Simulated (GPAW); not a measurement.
**FeAs2 (Lollingite): G0W0 on several meshes in GPAW**

How does the mesh move the gap of FeAs2 (Lollingite)?

Calculated with GPAW 26.7.0; LDA and many-body steps on it, plane waves.

## Step 1: Starting point

The structure is orthorhombic, space group Pnnm (No. 58). The conventional cell has a = 5.301 Å, b = 5.986 Å, c = 2.882 Å, α = 90.00°, β = 90.00°, γ = 90.00°. Nearest to Fe lie 6 As at 2.36 to 2.39 Å. As has 3 Fe at 2.36 to 2.39 Å and 1 As at 2.49 Å nearest. Farther neighbours are not listed.

Coordinates:

```xyz
6
Lattice="5.3012 0.0000 0.0000 0.0000 5.9858 0.0000 0.0000 0.0000 2.8822" Properties=species:S:1:pos:R:3 pbc="T T T"
Fe    0.0000    0.0000    0.0000
Fe    2.6506    2.9929    1.4411
As    0.9346    2.1693    0.0000
As    4.3666    3.8165    0.0000
As    3.5852    0.8236    1.4411
As    1.7160    5.1622    1.4411
```

The cell and positions come from the Crystallography Open Database and are kept as given unless a step says otherwise.

## Step 2: Empty states on the mesh, 4×4×6 mesh, 317 bands

This step: GPAW 26.7.0; DFT, LDA, plane waves, PAW.

The sums over transitions need many empty states on a uniform mesh; this step solves for them.

run.py reads:

```python
import json
import numpy as np
from gpaw.mpi import world
from gpaw import GPAW

calc = GPAW('gs.gpw').fixed_density(kpts={'size': (4, 4, 6), 'gamma': True},
    parallel={'domain': 1, 'band': 1},
    txt='nscf.txt')
calc.diagonalize_full_hamiltonian(nbands=317)
calc.write('full.gpw', mode='all')
res = {}
kpts = calc.get_ibz_k_points()
res['kpts'] = kpts
res['eigenvalues'] = [calc.get_eigenvalues(kpt=k) for k in range(len(kpts))]
res['n_electrons'] = calc.get_number_of_electrons()

if world.rank == 0:
    with open('result.json', 'w') as f:
        json.dump(res, f, default=lambda x: x.tolist())
```

On the command line:

```
$ mpirun -n 4 gpaw python run.py
```

Numbers of over 12 decimals in the logs are rounded to 6 here.

Log:

```text
Diagonalizing LCAO Hamiltonian
Converting LCAO to pw mode
convergence criteria:
- Maximum integral of absolute [eigenst]ate change: 4e-08 eV^2 / valence electron
maximum number of iterations: 100

SCF iterations
|iter     |     time |      energy | eigst |  dens |
|iter:   1|  |             | +0.91 |       |
|iter:   2|  |             | -1.45 |       |
|iter:   3|  |             | -2.23 |       |
[...]
|iter:  19|  |             | -7.21 |       |
|iter:  20|  |             | -7.35 |       |
|iter:  21|  |             | -7.41c|       |
SCF steps: 21
  __  _  _
 | _ |_)|_||  |
 |__||  | ||/\| - 26.7.0

Input parameters:
  mode=PW(ecut=600.0),
  convergence={'density': 1e-06, 'bands': -3},
  gpts=array([30, 35, 18]),
  kpts=MonkhorstPack(size=(4, 4, 6), gamma=True),
  maxiter=100,
  nbands=27,
  occupations=Occupations(name='fermi-dirac', width=0.001, fixmagmom=False),
  parallel={'domain': 1, 'band': 1},
  xc=XC(name='LDA')
Matrix size: 3076x3076
# Writing to full.gpw (mode='all')
  [... matrices ...]

timing:  # [seconds]
  Total: 255.247  # ━━━━━━━━━━━━━━━━━━━━━━━━━━━━━━━━━━━━━━━━━━━━━━━━━━━━━━━━━
```

It took 4.7 min on 4 MPI ranks of Arm Neoverse V2, shared host; peak memory 4.3 GiB.

This step gave:

| Quantity | Value |
| --- | --- |
| gap | 0.2474 eV |
| k of the valence top | 0, 0.5, 0.1667 |
| k of the conduction bottom | 0, 0, 0.3333 |
| least direct gap | 0.4546 eV |
| k points computed | 40 |
| lowest point of the top converged band, above the valence top | 112.9689 eV |

On this mesh the gap is 0.247 eV.

## Step 3: 4×4×6

G0W0 replaces the xc potential by the self-energy, built once from these orbitals. Only a window of levels is corrected, while the sums run over the empty bands that the input names.

This step: G0W0 on LDA, plane waves, PAW.

run.py reads:

```python
import json
import numpy as np
from gpaw.mpi import world
from gpaw.response.g0w0 import G0W0

gw = G0W0('full.gpw',
    filename='gw',
    kpts=[0, 2, 6, 9],
    bands=(16, 20),
    ecut=78,
    nbands=143,
    integrate_gamma='WS',
    ppa=True)
gw.calculate()
res = {mode: {k: v for k, v in r.items() if k != 'sigma_eskwn'}
       for mode, r in gw.all_results.items()}

if world.rank == 0:
    with open('result.json', 'w') as f:
        json.dump(res, f, default=lambda x: x.tolist())
```

On the command line:

```
$ mpirun -n 4 gpaw python run.py
```

Log:

```text
Using integrator: PointIntegrator
FrequencyGridDescriptor(from 0.000+0.000j to 0.000+27.211j eV, 2 points)
Nonperiodic BCs:  [False False False]
Using integrator: PointIntegrator
FrequencyGridDescriptor(from 0.000+0.000j to 0.000+27.211j eV, 2 points)
Nonperiodic BCs:  [False False False]
  ___  _ _ _
 |   || | | |
 | | || | | |
 |__ ||_____|
 |___|

BZ k-points: Symmetries present (total): 4

  [... matrices ...]
96 k-points: 4 x 4 x 6 Monkhorst-Pack grid + [1/8,1/8,1/12]
40 k-points in the irreducible part of the Brillouin zone
       k-points in crystal coordinates                weights
   0:     0.00000000    0.00000000    0.00000000          1/96
   1:     0.00000000    0.00000000    0.16666667          2/96
   2:     0.00000000    0.00000000    0.33333333          2/96
   3:     0.00000000    0.00000000    0.50000000          1/96
   4:     0.00000000    0.25000000    0.00000000          2/96
   5:     0.00000000    0.25000000    0.16666667          4/96
   6:     0.00000000    0.25000000    0.33333333          4/96
   7:     0.00000000    0.25000000    0.50000000          2/96
   8:     0.00000000    0.50000000    0.00000000          1/96
   9:     0.00000000    0.50000000    0.16666667          2/96
          ...
  39:     0.50000000    0.50000000    0.50000000          1/96

Distributing spins, k-points and bands (1 x 4 x 4) over 4 processes
Number of blocks: 1

Quasi particle states:
k-points (IBZ indices): [0, 2, 6, 9]
Band range: (16, 20)
  [... matrices ...]
Computational parameters:
Plane wave cut-off: 78 eV
Number of bands: 143
Coulomb cutoff: None
Broadening: 0.1 eV

fxc modes: GW
Kernel: RPA
Using Godby-Needs plasmon-pole approximation:
  Fitting energy: i*E0, E0 = 1.000 Hartree
Summing all q:

Calculating screened Coulomb potential
No Coulomb truncation
FrequencyGridDescriptor(from 0.000+0.000j to 0.000+27.211j eV, 2 points)
Removing empty qpoint cache files...

Calculating chi0 body with:
    Ground state adapter containing:
    Number of spins: 1
    Number of kpoints: 96
    Number of irreducible kpoints: 40
    Number of completely occupied states: 18
    Number of partially occupied states: 18
    Occupied states memory: 5.191040 M / cpu

    Linear response parametrization:
    q_c: [0.0, 0.0, 1.3877787807814457e-17]
    Number of frequency points: 2
    Planewave cutoff: 78.0
    Number of bands: 143
    Number of planewaves: 143
    Broadening (eta): 1e-06
    comm.size: 4
    kncomm.size: 4
    blockcomm.size: 1

    Memory estimate of potentially large arrays:
        chi0_wGG: 0.624054 M / cpu
Integrating chi0 body.

Symmetries of q_c:
    Direct symmetries (Uq -> q): 4
    Indirect symmetries (TUq -> q): 0
In total 4 allowed symmetries.

  [... matrices ...]
40 groups of equivalent kpoints. 58.333333% reduction.

Integral kind: response function
Integrating chi0 head and wings.

Symmetries of q_c:
    Direct symmetries (Uq -> q): 4
    Indirect symmetries (TUq -> q): 0
In total 4 allowed symmetries.

  [... matrices ...]
40 groups of equivalent kpoints. 58.333333% reduction.

Integral kind: response function wings

Calculating chi0 body with:
    Ground state adapter containing:
    Number of spins: 1
    Number of kpoints: 96
    Number of irreducible kpoints: 40
    Number of completely occupied states: 18
    Number of partially occupied states: 18
[... the further q-points ...]

Results:
f:      Occupation numbers
eps:     KS-eigenvalues [eV]
vxc:     KS vxc [eV]
exx:     Exact exchange [eV]
sigma:   Self-energies [eV]
dsigma:  Self-energy derivatives
Z:       Renormalization factors
qp:      QP-energies [eV]

k-point 0 (0): (0.000, 0.000, 0.000)                GW
band       f     eps     vxc     exx   sigma  dsigma       Z      qp
                                                                   GW
  16   1.000   8.473 -30.248 -34.981   5.726  -0.478   0.677   9.145
  17   1.000   8.558 -30.556 -35.289   5.741  -0.480   0.676   9.239
  18   0.000  10.237 -30.031 -26.164  -2.495  -0.420   0.704  11.203
  19   0.000  11.101 -15.395 -11.028  -3.553  -0.264   0.791  11.746

k-point 1 (2): (0.000, 0.000, 0.333)                GW
band       f     eps     vxc     exx   sigma  dsigma       Z      qp
                                                                   GW
  16   1.000   7.975 -28.373 -32.809   5.401  -0.466   0.682   8.633
  17   1.000   8.299 -28.856 -30.738   3.007  -0.444   0.693   9.078
[...]
k-point 2 (6): (0.000, 0.250, 0.333)                GW
band       f     eps     vxc     exx   sigma  dsigma       Z      qp
                                                                   GW
[...]
k-point 3 (9): (0.000, 0.500, 0.167)                GW
band       f     eps     vxc     exx   sigma  dsigma       Z      qp
                                                                   GW
[...]
17   1.000   8.628 -26.784 -30.013   4.089  -0.417   0.706   9.235
  18   0.000   9.959 -23.405 -19.983  -2.413  -0.359   0.736  10.701
  19   0.000   9.959 -23.405 -19.983  -2.413  -0.359   0.736  10.701
```

The job ended after 8.7 min (4 MPI ranks; peak memory 2.4 GiB; 35 min of CPU time).

This step gave:

```
G0W0 gap on the mesh                         : 0.5607 eV
least direct G0W0 gap on the computed points : 0.7083 eV
Z at the valence top                         : 0.6759
Z at the conduction bottom                   : 0.6897
starting gap on the mesh                     : 0.2474 eV
k of the valence top                         : 0, 0, 0
k of the conduction bottom                   : 0, 0, 0.3333
```

The gap on the mesh goes from 0.25 eV to 0.56 eV, a correction of +0.31 eV.

## Step 4: Empty states on the mesh, 2×2×4 mesh, 153 bands

This step: DFT, LDA, plane waves, PAW.

run.py reads:

```python
import json
import numpy as np
from gpaw.mpi import world
from gpaw import GPAW

calc = GPAW('gs.gpw').fixed_density(kpts={'size': (2, 2, 4), 'gamma': True},
    nbands=178,
    convergence={'bands': 153},
    txt='nscf.txt')
calc.write('full.gpw', mode='all')
res = {}
kpts = calc.get_ibz_k_points()
res['kpts'] = kpts
res['eigenvalues'] = [calc.get_eigenvalues(kpt=k) for k in range(len(kpts))]
res['n_electrons'] = calc.get_number_of_electrons()

if world.rank == 0:
    with open('result.json', 'w') as f:
        json.dump(res, f, default=lambda x: x.tolist())
```

On the command line:

```
$ mpirun -n 4 gpaw python run.py
```

Log:

```text
Diagonalizing LCAO Hamiltonian
Converting LCAO to pw mode
convergence criteria:
- Maximum integral of absolute [eigenst]ate change: 4e-08 eV^2 / valence electron
maximum number of iterations: 100

SCF iterations
|iter     |     time |      energy | eigst |  dens |
|iter:   1|  |             | +4.30 |       |
|iter:   2|  |             | +3.13 |       |
|iter:   3|  |             | +1.93 |       |
[...]
|iter:  19|  |             | -7.20 |       |
|iter:  20|  |             | -7.37 |       |
|iter:  21|  |             | -7.52c|       |
SCF steps: 21
  __  _  _
 | _ |_)|_||  |
 |__||  | ||/\| - 26.7.0

Input parameters:
  mode=PW(ecut=600.0),
  convergence={'bands': 153},
  gpts=array([30, 35, 18]),
  kpts=MonkhorstPack(size=(2, 2, 4), gamma=True),
  maxiter=100,
  nbands=178,
  occupations=Occupations(name='fermi-dirac', width=0.001, fixmagmom=False),
  parallel={},
  xc=XC(name='LDA')
# Writing to full.gpw (mode='all')
  [... matrices ...]

timing:  # [seconds]
  Total: 0.059  # ━━━━━━━━━━━━━━━━━━━━━━━━━━━━━━━━━━━━━━━━━━━━━━━━━━━━━━━━━━━
```

Run time: 70 s. Hardware: 4 MPI ranks; peak memory 0.99 GiB.

This step gave:

* gap: 0.2786 eV
* k of the valence top: 0, 0.5, 0.25
* k of the conduction bottom: 0, 0, 0.25
* least direct gap: 0.5903 eV
* k points computed: 12
* lowest point of the top converged band, above the valence top: 61.7607 eV

On this mesh the gap is 0.279 eV.

## Step 5: 2×2×4

This step: G0W0 on LDA, plane waves, PAW.

run.py reads:

```python
import json
import numpy as np
from gpaw.mpi import world
from gpaw.response.g0w0 import G0W0

gw = G0W0('full.gpw',
    filename='gw',
    kpts=[0, 1, 4, 11],
    bands=(16, 20),
    ecut=78,
    nbands=143,
    integrate_gamma='WS',
    ppa=True)
gw.calculate()
res = {mode: {k: v for k, v in r.items() if k != 'sigma_eskwn'}
       for mode, r in gw.all_results.items()}

if world.rank == 0:
    with open('result.json', 'w') as f:
        json.dump(res, f, default=lambda x: x.tolist())
```

On the command line:

```
$ mpirun -n 4 gpaw python run.py
```

Log:

```text
Using integrator: PointIntegrator
FrequencyGridDescriptor(from 0.000+0.000j to 0.000+27.211j eV, 2 points)
Nonperiodic BCs:  [False False False]
Using integrator: PointIntegrator
FrequencyGridDescriptor(from 0.000+0.000j to 0.000+27.211j eV, 2 points)
Nonperiodic BCs:  [False False False]
  ___  _ _ _
 |   || | | |
 | | || | | |
 |__ ||_____|
 |___|

BZ k-points: Symmetries present (total): 4

  [... matrices ...]
16 k-points: 2 x 2 x 4 Monkhorst-Pack grid + [1/4,1/4,1/8]
12 k-points in the irreducible part of the Brillouin zone
       k-points in crystal coordinates                weights
   0:     0.00000000    0.00000000    0.00000000          1/16
   1:     0.00000000    0.00000000    0.25000000          2/16
   2:     0.00000000    0.00000000    0.50000000          1/16
[...]
9:     0.50000000    0.50000000    0.00000000          1/16
          ...
  11:     0.50000000    0.50000000    0.50000000          1/16

Distributing spins, k-points and bands (1 x 4 x 4) over 4 processes
Number of blocks: 1

Quasi particle states:
k-points (IBZ indices): [0, 1, 4, 11]
Band range: (16, 20)
  [... matrices ...]
Computational parameters:
Plane wave cut-off: 78 eV
Number of bands: 143
Coulomb cutoff: None
Broadening: 0.1 eV

fxc modes: GW
Kernel: RPA
Using Godby-Needs plasmon-pole approximation:
  Fitting energy: i*E0, E0 = 1.000 Hartree
Summing all q:

Calculating screened Coulomb potential
No Coulomb truncation
FrequencyGridDescriptor(from 0.000+0.000j to 0.000+27.211j eV, 2 points)
Removing empty qpoint cache files...

Calculating chi0 body with:
    Ground state adapter containing:
    Number of spins: 1
    Number of kpoints: 16
    Number of irreducible kpoints: 12
    Number of completely occupied states: 18
[...]
[... matrices ...]
12 groups of equivalent kpoints. 25.0% reduction.

Integral kind: response function
Integrating chi0 head and wings.

Symmetries of q_c:
    Direct symmetries (Uq -> q): 4
    Indirect symmetries (TUq -> q): 0
In total 4 allowed symmetries.

  [... matrices ...]
12 groups of equivalent kpoints. 25.0% reduction.

Integral kind: response function wings

Calculating chi0 body with:
    Ground state adapter containing:
    Number of spins: 1
    Number of kpoints: 16
    Number of irreducible kpoints: 12
    Number of completely occupied states: 18
    Number of partially occupied states: 18
    Occupied states memory: 5.191040 M / cpu

    Linear response parametrization:
[... the further q-points ...]

Results:
f:      Occupation numbers
eps:     KS-eigenvalues [eV]
vxc:     KS vxc [eV]
exx:     Exact exchange [eV]
sigma:   Self-energies [eV]
dsigma:  Self-energy derivatives
Z:       Renormalization factors
qp:      QP-energies [eV]

k-point 0 (0): (0.000, 0.000, 0.000)                GW
band       f     eps     vxc     exx   sigma  dsigma       Z      qp
                                                                   GW
  16   1.000   8.473 -30.248 -34.993   5.758  -0.477   0.677   9.159
  17   1.000   8.558 -30.556 -35.229   5.714  -0.479   0.676   9.261
  18   0.000  10.237 -30.031 -25.994  -2.638  -0.419   0.705  11.223
[...]
k-point 1 (1): (0.000, 0.000, 0.250)                GW
band       f     eps     vxc     exx   sigma  dsigma       Z      qp
                                                                   GW
[...]
k-point 2 (4): (0.000, 0.500, 0.250)                GW
band       f     eps     vxc     exx   sigma  dsigma       Z      qp
                                                                   GW
[...]
k-point 3 (11): (0.500, 0.500, 0.500)                GW
band       f     eps     vxc     exx   sigma  dsigma       Z      qp
                                                                   GW
[...]
18   0.000   9.178 -30.777 -25.297  -3.963  -0.463   0.684  10.214
  19   0.000   9.178 -30.777 -25.297  -3.963  -0.463   0.684  10.215
```

Run time: 41 s. Hardware: 4 MPI ranks; peak memory 1.3 GiB.

Numbers from this step:

```
G0W0 gap on the mesh                         : 0.4801 eV
least direct G0W0 gap on the computed points : 0.6523 eV
Z at the valence top                         : 0.6762
Z at the conduction bottom                   : 0.7000
starting gap on the mesh                     : 0.2786 eV
k of the valence top                         : 0, 0, 0
k of the conduction bottom                   : 0, 0, 0.25
```

Against G0W0 in GPAW (4×4×6 mesh, 143 bands, screening to 78 eV, Godby-Needs plasmon pole), the gap moves by −0.081 eV.

## Step 6: The runs together

Times are wall times on 4 MPI ranks of Arm Neoverse V2, shared host, good to a factor of about two.

```
  run   mesh  bands  screening cutoff (eV)  DFT gap (eV)  gap on the mesh (eV)  direct (eV)     time
4×4×6  4×4×6    143                     78         0.247                 0.561        0.708  8.7 min
2×2×4  2×2×4    143                     78         0.279                 0.480        0.652     41 s
```

## Step 7: Results

* 4×4×6: 0.561 eV
* 2×2×4: 0.480 eV
* known limits: not at the basis limit; no spin polarisation; d states lean on the start; no spin-orbit coupling; coarse k mesh

What this shows: 2×2×4: −0.081 eV against 4×4×6, +0.031 eV of it in the start. Bands and cutoff are finite, so the gap is not at the basis limit. The miss can reach some tenths of an eV and take either sign; the mesh is an error of its own. These stock PAW sets were not made for GW; the filled d or f shell of As lies in the frozen core, which bears on start and correction. The 4×4×6 mesh is coarse for this cell, which bears on the long-range parts of exchange and screening. The runs have no spin polarisation. For a closed low-spin shell that is the natural state; where a d or f shell is open it is a constraint, and the gap is then not the crystal's own. With d states at the gap, one-shot GW leans hard on its start. The many-body steps are scalar-relativistic: spin-orbit coupling is not in them.

[Paths, hosts, dates, memory and timing lines, banners, echoed tables and standing remarks are left out of the program output.]

[Logs are printed without paths, hosts, clocks, repeated set-up lines and the standing remarks that a program may print on its own settings, such as how far it seeks lower states.]

[Runs of the session that timed out or met a known fault of the program may be left out.]

[Hosts, paths, dates, database ids (printed as entryN), source tags and the programs' standing remarks are cut or masked in the printed files.]
